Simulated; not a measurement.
# CdH2O2 (model structure) sheet: optical absorption

Wanted: the polarisability per area and the absorbance of a CdH2O2 (model structure) sheet. The cell was made here by substitution or stacking, whether or not such a phase is known.

Method: DFT, PBE, plane-wave PAW, default files, scalar-relativistic, independent-particle optical response without local fields.

## (1) Set-up

The cell holds 5 atoms: 1 Cd, 2 O and 2 H. Its edges and angles: a = 3.428 Å, b = 3.428 Å, c = 32.186 Å, α = 90.0°, β = 90.0°, γ = 62.1°. All Zn replaced by Cd in a single layer of ZnH2O2. Vacuum lies along c. The height across the vacuum is the one that the program set for its solve, not the one typed.

As a file:

```cif
data_structure
_symmetry_space_group_name_H-M 'P 1'
_symmetry_Int_Tables_number 1
_cell_length_a 3.4280
_cell_length_b 3.4280
_cell_length_c 32.1864
_cell_angle_alpha 90.000
_cell_angle_beta 90.000
_cell_angle_gamma 62.062
_cell_volume 334.14
loop_
_atom_site_label
_atom_site_type_symbol
_atom_site_fract_x
_atom_site_fract_y
_atom_site_fract_z
_atom_site_occupancy
Cd1 Cd 0.00000 0.00000 0.30985 1
O2 O 0.35863 0.25933 0.27410 1
O3 O 0.74067 0.64137 0.34560 1
H4 H 0.46455 0.12078 0.24471 1
H5 H 0.87922 0.53545 0.37499 1
```

## (2) Relaxation

Spectra hang on bond lengths, so the cell is first brought to its minimum.

This step: DFT, PBE, plane-wave PAW, default files, scalar-relativistic, relaxation.

Input file input.yaml:

```yaml
crystal:
  lattice:
    - [3.42795051, 0.0, 0.0]
    - [1.60602285, 3.02845427, 0.0]
    - [0.0, 0.0, 19.94594595]
  atoms:
    - { symbol: Cd, position: [0.0, 0.0, 0.5] }
    - { symbol: O, position: [0.35862698, 0.25933298, 0.44231128] }
    - { symbol: O, position: [0.74066702, 0.64137302, 0.55768872] }
    - { symbol: H, position: [0.46454959, 0.12078159, 0.39488611] }
    - { symbol: H, position: [0.87921841, 0.53545041, 0.60511389] }
  periodic: [true, true, false]
kpoints:
  mp_grid: { grid: [9, 9, 1] }
scf:
  occupations: { method: fermi_dirac, width: 0.05 }
hamiltonian:
  xc: pbe
  pseudopotentials: { kind: paw }
output:
  forces: true
  stress: true
relax:
  f_tol: 0.02
  max_steps: 50
  cell: {}
```

The run is started by

```
$ dft run input.yaml --threads 4 --pin off --max-ram 8192MiB --backend cpu --events-out ev --progress --plain --runs-dir out
```

Numbers of over 12 decimals in the logs are rounded to 6 here.

The log of the run:

```text
Warning: crystal.periodic: the lattice vector that does not repeat stood 0.000° off the slab's normal, 19.946 Å along it as the deck builds it. The run solves the slab on a vector along the normal, 32.186 Å long, with every atom where it was (on the deck's vector they left 15.75 Å outside them, and the widest stretch free of ions among them is 1.15 Å). A fractional position that the run reports is one of the run's ce [...]
crystal.periodic: the lattice vector that does not repeat stood 0.000° off the slab's normal, 19.946 Å along it as the deck builds it. The run solves the slab on a vector along the normal, 32.186 Å long, with every atom where it was (on the deck's vector they left 15.75 Å outside them, and the widest stretch free of ions among them is 1.15 Å). A fractional position that the run reports is one of the run's cell, which [...]
Engine: dft, x86_64-unknown-linux-gnu
Pseudopotentials: kind: paw
Pseudopotential: Cd, paw, valence charge 20, recommended cutoff 420 eV (normal), Cd.paw
Pseudopotential: O, paw, valence charge 6, recommended cutoff 420 eV (normal), O.paw
Pseudopotential: H, paw, valence charge 1, recommended cutoff 420 eV (normal), H.paw
Functional definition: PBE
  parameter kappa = 0.804
  parameter beta = 0.066725
  exchange = pbe_x(kappa = kappa, mu = beta*pi^2/3)
  correlation = pbe_c(beta = beta)
Crystal: 5 atoms, lattice volume = 334.139 Å³
Basis set: ecut = 420 eV, 6535 PW (Γ), exchange–correlation on 48×48×432 points (8 copies of the dense FFT grid, shifted against one another)
Bands: 22, of which v1, the nominal top of the filled ones, is band 17 counted from 1 (16 counted from 0)
Symmetry: 2 space group operations
Space group: C2 (ITA 5), of the structure as read, at distance tolerance 6.9e-5 Å
k-points: 25 of 81 (time reversal used)
Non-local potential: Cd, projectors of the file, l = 0: 3, l = 1: 2, l = 2: 2, l = 3: 1
Non-local potential: O, projectors of the file, l = 0: 2, l = 1: 2, l = 2: 1
Non-local potential: H, projectors of the file, l = 0: 2, l = 1: 1
PAW form: soft (Blöchl's): semilocal exchange-correlation on the pseudo side does not see the compensation charge
PAW one-centre angular grid: Cd, 590 points (default); XC on 64 Gauss nodes
PAW one-centre angular grid: O, 110 points (default); XC on 64 Gauss nodes
PAW one-centre angular grid: H, 110 points (default); XC on 64 Gauss nodes
Initial density: superposition of atomic densities (neutral atoms: chi_scale 0, normalization atom), corrected by the library's trained network
Initial wavefunctions: pseudopotential atomic-orbital guess
Functional: x = pbe(κ = 0.804, μ = 0.219515), c = pbe(β = 0.066725)
SCF iter   1: F=—  HF=-9420.701147 eV  |F-HF|=—  |Δ(HF+E_count)|=         —  Δρ=1.22e-3  dr2=5.59e-3  ethr=1.77e-3  ⟨swp⟩=9.6  Hψ=3464  notcnv=0
preconditioner: auto → Resta (q_TF=auto, 1.864 Å⁻¹)  ε∞=1.7  [insulator: Δε(μ)=2.029 eV  Ē_g=12.287 eV  σ=0.050 eV  W_gap=1.00  n_scr=18 (ndim 8)  ℏωp=10.4 eV  f_vac=0.816  D(μ)=0.00/eV (n_scr^D=0)  ε∞_Penn≈1.7  vacuum switching on, ρ_ref=1.1e-2 e/Å³]
SCF iter   2: F=—  HF=-9420.702575 eV  |F-HF|=—  |Δ(HF+E_count)|=   1.43e-3  Δρ=7.39e-4  dr2=1.81e-3  ethr=1.65e-5  ⟨swp⟩=3.5  Hψ=1574  notcnv=0  defer=22
SCF iter   3: F=—  HF=-9420.702662 eV  |F-HF|=—  |Δ(HF+E_count)|=   8.66e-5  Δρ=3.61e-4  dr2=5.51e-4  ethr=5.32e-6  ⟨swp⟩=2.1  Hψ=956  notcnv=0  defer=22
SCF iter   4: F=—  HF=-9420.702747 eV  |F-HF|=—  |Δ(HF+E_count)|=   8.48e-5  Δρ=7.05e-5  dr2=1.26e-5  ethr=1.62e-6  ⟨swp⟩=2.9  Hψ=994  notcnv=0  defer=22
SCF iter   5: F=—  HF=-9420.702765 eV  |F-HF|=—  |Δ(HF+E_count)|=   1.79e-5  Δρ=2.88e-5  dr2=1.76e-6  ethr=3.71e-8  ⟨swp⟩=3.1  Hψ=1099  notcnv=0  defer=23
SCF iter   6: F=—  HF=-9420.702767 eV  |F-HF|=—  |Δ(HF+E_count)|=   2.57e-6  Δρ=8.73e-6  dr2=2.23e-7  ethr=5.17e-9  ⟨swp⟩=2.7  Hψ=933  notcnv=0  defer=23
SCF iter   7: F=-9420.702767 eV  HF=-9420.702767 eV  |F-HF|=4.16e-9  |Δ(HF+E_count)|=   2.71e-8  Δρ=2.96e-6  dr2=1.74e-8  ethr=2.94e-10  ⟨swp⟩=6.0  Hψ=2231  notcnv=0
SCF 1 converged in 7 iterations: F = -9420.702767 eV  dr2 = 1.74e-8
  greatest PAW one-centre occupation: 1.000 electrons in one spin orbital (limit 2), on the Cd atom at site 0 (counted from 0), in its partial waves of l = 1
relax step   1: F+E_penalty+E_count = -9420.70276722 eV  Δ(F+E_penalty+E_count) = +0.000e0 eV  max|allowed force component| = 2.999e0 eV/Å  Δτ_max = 0.0000 Å  P = +2.610 N/m  Ω = 334.139 Å³  fix = [c, alpha, beta]  reactions: c +0.000 N/m; alpha +0.000, beta +0.000 N/m/rad  (7 SCF iters, dr2 threshold 1.00e-7 eV, accepted)
Crystal: 5 atoms, lattice volume = 345.811 Å³
Basis set: ecut = 420 eV, 6697 PW (Γ), exchange–correlation on 48×48×432 points (8 copies of the dense FFT grid, shifted against one another)
Initial density: handed on by an earlier stage of this run
Initial wavefunctions: those handed on with the density
iter 1 solved again at ethr=2.17e-4 eV; its pass at ethr=3.10e-3 eV (dr2=7.39e-2 eV) is discarded
SCF iter   1: F=—  HF=-9420.989830 eV  |F-HF|=—  |Δ(HF+E_count)|=         —  Δρ=7.10e-3  dr2=7.48e-2  ethr=2.17e-4  ⟨swp⟩=2.2  Hψ=3606  notcnv=0
preconditioner: auto → Resta (q_TF=auto, 1.854 Å⁻¹)  ε∞=1.7  [insulator: Δε(μ)=2.184 eV  Ē_g=12.196 eV  σ=0.050 eV  W_gap=1.00  n_scr=18 (ndim 8)  ℏωp=10.2 eV  f_vac=0.818  D(μ)=0.00/eV (n_scr^D=0)  ε∞_Penn≈1.7  vacuum switching on, ρ_ref=1.1e-2 e/Å³]
SCF iter   2: F=—  HF=-9420.981599 eV  |F-HF|=—  |Δ(HF+E_count)|=   8.23e-3  Δρ=3.29e-3  dr2=1.56e-2  ethr=2.17e-4  ⟨swp⟩=2.2  Hψ=809  notcnv=0
SCF iter   3: F=—  HF=-9420.985375 eV  |F-HF|=—  |Δ(HF+E_count)|=   3.78e-3  Δρ=1.48e-3  dr2=5.30e-3  ethr=4.59e-5  ⟨swp⟩=2.0  Hψ=969  notcnv=0
SCF iter   4: F=—  HF=-9420.984433 eV  |F-HF|=—  |Δ(HF+E_count)|=   9.42e-4  Δρ=4.15e-4  dr2=3.38e-4  ethr=1.56e-5  ⟨swp⟩=2.3  Hψ=906  notcnv=0
SCF iter   5: F=—  HF=-9420.984515 eV  |F-HF|=—  |Δ(HF+E_count)|=   8.19e-5  Δρ=9.59e-5  dr2=2.15e-5  ethr=9.94e-7  ⟨swp⟩=2.9  Hψ=1147  notcnv=0
SCF iter   6: F=—  HF=-9420.984513 eV  |F-HF|=—  |Δ(HF+E_count)|=   1.59e-6  Δρ=1.81e-5  dr2=8.30e-7  ethr=6.32e-8  ⟨swp⟩=3.2  Hψ=1039  notcnv=0
SCF iter   7: F=-9420.984514 eV  HF=-9420.984514 eV  |F-HF|=3.86e-8  |Δ(HF+E_count)|=   5.99e-7  Δρ=3.67e-6  dr2=2.99e-8  ethr=1.47e-9  ⟨swp⟩=5.6  Hψ=2123  notcnv=0
SCF 2 converged in 7 iterations: F = -9420.984514 eV  dr2 = 2.99e-8
[...]
SCF iter   6: F=-9421.077701 eV  HF=-9421.077701 eV  |F-HF|=1.08e-7  |Δ(HF+E_count)|=   2.73e-6  Δρ=1.47e-5  dr2=4.50e-7  ethr=1.47e-9  ⟨swp⟩=6.0  Hψ=2377  notcnv=0
SCF 3 converged in 6 iterations: F = -9421.077701 eV  dr2 = 4.50e-7
relax step   3: F+E_penalty+E_count = -9421.07770108 eV  Δ(F+E_penalty+E_count) = -9.319e-2 eV  max|allowed force component| = 5.699e-1 eV/Å  Δτ_max = 0.0779 Å  P = -0.329 N/m  Ω = 355.017 Å³  energy of the carried Pulay correction = -1.253e-2 eV  fix = [c, alpha, beta]  reactions: c -0.000 N/m; alpha -0.000, beta -0.000 N/m/rad  (6 SCF iters, dr2 threshold 5.00e-7 eV, accepted)
[... from here on, the SCF cycles and remarks between the steps are left out ...]
relax step   4: F+E_penalty+E_count = -9421.13059000 eV  Δ(F+E_penalty+E_count) = -5.289e-2 eV  max|allowed force component| = 1.328e-1 eV/Å  Δτ_max = 0.1016 Å  P = +0.517 N/m  Ω = 348.868 Å³  energy of the carried Pulay correction = -8.916e-3 eV  fix = [c, alpha, beta]  reactions: c +0.000 N/m; alpha -0.000, beta -0.000 N/m/rad  (6 SCF iters, dr2 threshold 5.00e-7 eV, accepted)
relax step   5: F+E_penalty+E_count = -9421.14714824 eV  Δ(F+E_penalty+E_count) = -1.656e-2 eV  max|allowed force component| = 1.548e-1 eV/Å  Δτ_max = 0.1225 Å  P = +0.323 N/m  Ω = 351.303 Å³  energy of the carried Pulay correction = -1.035e-2 eV  fix = [c, alpha, beta]  reactions: c +0.000 N/m; alpha -0.000, beta -0.000 N/m/rad  (7 SCF iters, dr2 threshold 5.00e-7 eV, accepted)
relax step   6: F+E_penalty+E_count = -9421.15218033 eV  Δ(F+E_penalty+E_count) = -5.032e-3 eV  max|allowed force component| = 9.623e-3 eV/Å  Δτ_max = 0.0253 Å  P = +0.035 N/m  Ω = 353.297 Å³  energy of the carried Pulay correction = -1.152e-2 eV  fix = [c, alpha, beta]  reactions: c -0.000 N/m; alpha -0.000, beta -0.000 N/m/rad  (6 SCF iters, dr2 threshold 5.00e-7 eV, accepted)
relax step   7: F+E_penalty+E_count = -9421.15209203 eV  Δ(F+E_penalty+E_count) = +8.829e-5 eV  max|allowed force component| = 1.624e-3 eV/Å  Δτ_max = 0.0029 Å  P = -0.006 N/m  Ω = 353.536 Å³  energy of the carried Pulay correction = -1.166e-2 eV  fix = [c, alpha, beta]  reactions: c -0.000 N/m; alpha +0.000, beta +0.000 N/m/rad  (5 SCF iters, dr2 threshold 6.45e-9 eV, accepted)
relax step   8: F+E_penalty+E_count = -9421.17006737 eV  Δ(F+E_penalty+E_count) = -1.798e-2 eV  max|allowed force component| = 4.411e-3 eV/Å  Δτ_max = 0.0000 Å  P = +0.292 N/m  Ω = 353.536 Å³  fix = [c, alpha, beta]  reactions: c +0.000 N/m; alpha -0.000, beta -0.000 N/m/rad  stress off target by 3.90e-1 N/m on what of the cell is left free  SCF on the basis re-selected at this cell (its energy is not comparable with the rows above)  (7 SCF iters)
relax step   9: F+E_penalty+E_count = -9421.16951686 eV  Δ(F+E_penalty+E_count) = +5.505e-4 eV  max|allowed force component| = 1.289e-2 eV/Å  Δτ_max = 0.0058 Å  P = +0.047 N/m  Ω = 356.039 Å³  energy of the carried Pulay correction = -1.617e-3 eV  fix = [c, alpha, beta]  reactions: c +0.000 N/m; alpha -0.000, beta -0.000 N/m/rad  (5 SCF iters, dr2 threshold 1.89e-7 eV, accepted)
relax step  10: F+E_penalty+E_count = -9421.16920760 eV  Δ(F+E_penalty+E_count) = +3.093e-4 eV  max|allowed force component| = 6.755e-4 eV/Å  Δτ_max = 0.0022 Å  P = +0.003 N/m  Ω = 356.577 Å³  energy of the carried Pulay correction = -1.975e-3 eV  fix = [c, alpha, beta]  reactions: c -0.000 N/m; alpha -0.000, beta -0.000 N/m/rad  (6 SCF iters, dr2 threshold 5.91e-9 eV, accepted)
iter 1 solved again at ethr=1.23e-6 eV; its pass at ethr=3.10e-3 eV (dr2=4.18e-4 eV) is discarded
SCF iter   1: F=—  HF=-9421.170252 eV  |F-HF|=—  |Δ(HF+E_count)|=         —  Δρ=4.91e-5  dr2=7.85e-7  ethr=1.23e-6  ⟨swp⟩=4.2  Hψ=4944  notcnv=0
eigensolver tolerance schedule: the retry pair's looser diagonalisation over-reported the residual by 531.19 of it (diagonalisation noise at 0.27 of the residual, at the tolerance the schedule requests for it); recorded, not acted on — ethr = c·dr2/N_el stays at c = 1.0e-1
preconditioner: auto → Resta (q_TF=auto, 1.844 Å⁻¹)  ε∞=1.7  [insulator: Δε(μ)=2.292 eV  Ē_g=12.067 eV  σ=0.050 eV  W_gap=1.00  n_scr=18 (ndim 8)  ℏωp=10.0 eV  f_vac=0.823  D(μ)=0.00/eV (n_scr^D=0)  ε∞_Penn≈1.7  vacuum switching on, ρ_ref=1.1e-2 e/Å³]
SCF iter   2: F=—  HF=-9421.170908 eV  |F-HF|=—  |Δ(HF+E_count)|=   6.56e-4  Δρ=2.43e-5  dr2=3.44e-7  ethr=2.31e-9  ⟨swp⟩=3.2  Hψ=1224  notcnv=0
SCF iter   3: F=—  HF=-9421.171113 eV  |F-HF|=—  |Δ(HF+E_count)|=   2.05e-4  Δρ=1.19e-5  dr2=5.87e-8  ethr=1.01e-9  ⟨swp⟩=2.0  Hψ=874  notcnv=0
SCF iter   4: F=—  HF=-9421.171220 eV  |F-HF|=—  |Δ(HF+E_count)|=   1.07e-4  Δρ=8.19e-7  dr2=1.32e-9  ethr=1.73e-10  ⟨swp⟩=3.1  Hψ=1017  notcnv=0
SCF iter   5: F=—  HF=-9421.171222 eV  |F-HF|=—  |Δ(HF+E_count)|=   1.07e-6  Δρ=3.09e-7  dr2=1.18e-10  ethr=3.89e-12  ⟨swp⟩=3.8  Hψ=1277  notcnv=0  defer=2
SCF iter   6: F=-9421.171222 eV  HF=-9421.171222 eV  |F-HF|=3.11e-9  |Δ(HF+E_count)|=   2.04e-7  Δρ=6.35e-8  dr2=8.16e-12  ethr=1.00e-12  ⟨swp⟩=8.0  Hψ=2946  notcnv=0
SCF 11 converged in 6 iterations: F = -9421.171222 eV  dr2 = 8.16e-12
relax step  11: F+E_penalty+E_count = -9421.17122174 eV  Δ(F+E_penalty+E_count) = -2.014e-3 eV  max|allowed force component| = 1.032e-3 eV/Å  Δτ_max = 0.0000 Å  P = +0.012 N/m  Ω = 356.577 Å³  fix = [c, alpha, beta]  reactions: c -0.000 N/m; alpha -0.000, beta -0.000 N/m/rad  stress off target by 2.92e-2 N/m on what of the cell is left free  SCF on the basis re-selected at this cell (its energy is not comparable with the rows above)  (6 SCF iters)
basis re-selected at this cell: Δ(F+E_penalty+E_count) = -2.014e-3 eV, ΔP = +0.009 N/m vs the last step (what re-selecting the basis moved, of the pressure what is left beyond the Pulay correction that the steps carried, after the strain that the cell walked since its last selection, with what the two solves' SCF thresholds leave and, on support functions, any second-order correction that the steps lacked; it is no m [...]
SCF converged after 6 iterations
Free energy (F): -9421.171222 eV
Harris-Foulkes:  -9421.171222 eV  (|F-HF|=3.11e-9)
Internal energy: -9421.171222 eV  (E = F + TS)
E sigma→0 (E₀):  -9421.171222 eV
Fermi energy:    -3.296029 eV
--- Per-component energies (eV) ---
  E_band       = -873.913309
  E_kinetic    = 882.000742
  E_local      = -70228.160410  (includes V_loc(G=0)·N_el)
  E_nonlocal   = 136.070597
  E_hartree    = 34692.011571
  E_xc         = -340.231831
  E_vxc        = -430.283111  (∫ρ·V_xc dr)
  E_paw        = -4403.555731  (= ΣΔE_a)
  E_vpaw       = -617.566922  (= ΣTr[D̂ρ^β])
  E_aug_tail   = 0.002391  (compensation charges beyond the density's cutoff)
  E_ewald      = 29840.691450
  E_smearing   = -0.000000  (= −TS)
  E_closure    = 0.000000  (closes the sum)
  Σ components = -9421.171222   (vs F -9421.171222, Δ=0.00e0)
--- Forces (eV/Å), atoms counted from 1 ---
  atom   1  Cd    -0.00002090     0.00003473     0.00000000
  atom   2  O      0.00000259    -0.00006503    -0.00076850
  atom   3  O      0.00005624    -0.00003275     0.00076850
  atom   4  H      0.00013299     0.00012297     0.00103217
  atom   5  H     -0.00017095    -0.00005988    -0.00103217
  max |Σ_I F_I| component: 4.11e-8 eV/Å
--- 2D stress c σ (N/m, compression-positive) ---
        0.019801       0.015627       0.000000
        0.015627       0.003227       0.000000
        0.000000       0.000000       0.000000
  P = ½ c Tr σ = 0.0115 N/m
--- Relaxed structure (9 steps of the walk, 9 accepted, 2 SCFs on fresh bases) ---
  F+E_penalty+E_count = -9421.17122174 eV   max|allowed force component| = 1.032e-3 eV/Å   (the final SCF, on the basis selected at the relaxed cell)
  cell:  # Å, volume = 356.5773 Å³
    - [3.574695, 0.061899, 0]
    - [1.729459, 3.129097, 0]
    - [0, 0, 32.186384]
  atoms:
    - { symbol: Cd, position: [0.088608, -0.088608, 0.309851] }
    - { symbol: O, position: [0.422022, 0.244809, 0.275891] }
    - { symbol: O, position: [0.755191, 0.577978, 0.343811] }
    - { symbol: H, position: [0.421774, 0.244533, 0.245809] }
    - { symbol: H, position: [0.755467, 0.578226, 0.373893] }
```

It took 25 s on 4 threads of Intel Xeon Platinum 8488C (Sapphire Rapids), shared host; peak memory 0.71 GiB.

With the open boundary the program solves in a cell lengthened to 32.2 Å along the normal; volumes below are of that cell.

Relaxation path:

```tsv
step	energy less that of the first step (eV)	largest force component (eV/Å)	volume (Å³)
1	0.0000	2.9988	334.14
2	-0.2817	1.5284	345.81
3	-0.3749	0.5699	355.02
4	-0.4278	0.1328	348.87
5	-0.4444	0.1548	351.30
6	-0.4494	0.0096	353.30
7	-0.4493	0.0016	353.54
8*	-0.4673	0.0044	353.54
9	-0.4667	0.0129	356.04
10	-0.4664	0.0007	356.58
11*	-0.4685	0.0010	356.58
```

Relaxation steps marked * repeat the geometry before them on a plane-wave basis chosen anew for their cell, so energy and pressure can jump there.

Forces are held to the 2 operations that the run works with; a distortion that breaks them can't arise in this run.

```tsv
cell as run	before	after	change
a (Å)	3.428	3.575	+4.3 %
b (Å)	3.428	3.575	+4.3 %
γ (°)	62.06	60.08	-3.2 %
```

The atoms that moved most (Å, along periodic axes as changes of fractional coordinates times the final cell, across vacuum about the mean position):

```tsv
atom	dx	dy	dz	length
H5	-0.368	0.126	-0.035	0.391
H4	0.061	0.385	0.035	0.391
Cd1	0.164	-0.272	0.000	0.317
O2	0.202	-0.042	0.058	0.214
O3	-0.058	-0.197	-0.058	0.214
```

Final coordinates:

```cif
data_structure
_symmetry_space_group_name_H-M 'P 1'
_symmetry_Int_Tables_number 1
_cell_length_a 3.5752
_cell_length_b 3.5752
_cell_length_c 32.1864
_cell_angle_alpha 90.000
_cell_angle_beta 90.000
_cell_angle_gamma 60.078
_cell_volume 356.58
loop_
_atom_site_label
_atom_site_type_symbol
_atom_site_fract_x
_atom_site_fract_y
_atom_site_fract_z
_atom_site_occupancy
Cd1 Cd 0.08861 0.91139 0.30985 1
O2 O 0.42202 0.24481 0.27589 1
O3 O 0.75519 0.57798 0.34381 1
H4 H 0.42177 0.24453 0.24581 1
H5 H 0.75547 0.57823 0.37389 1
```

The relaxation ends with a largest force component of 0.0010 eV/Å.

(Part 1 of 3 ends here.)

[Logs are printed without paths, hosts, clocks, repeated set-up lines and the standing remarks that a program may print on its own settings, such as how far it seeks lower states.]

[Hosts, paths, dates, database ids (printed as entryN), source tags and the programs' standing remarks are cut or masked in the printed files.]
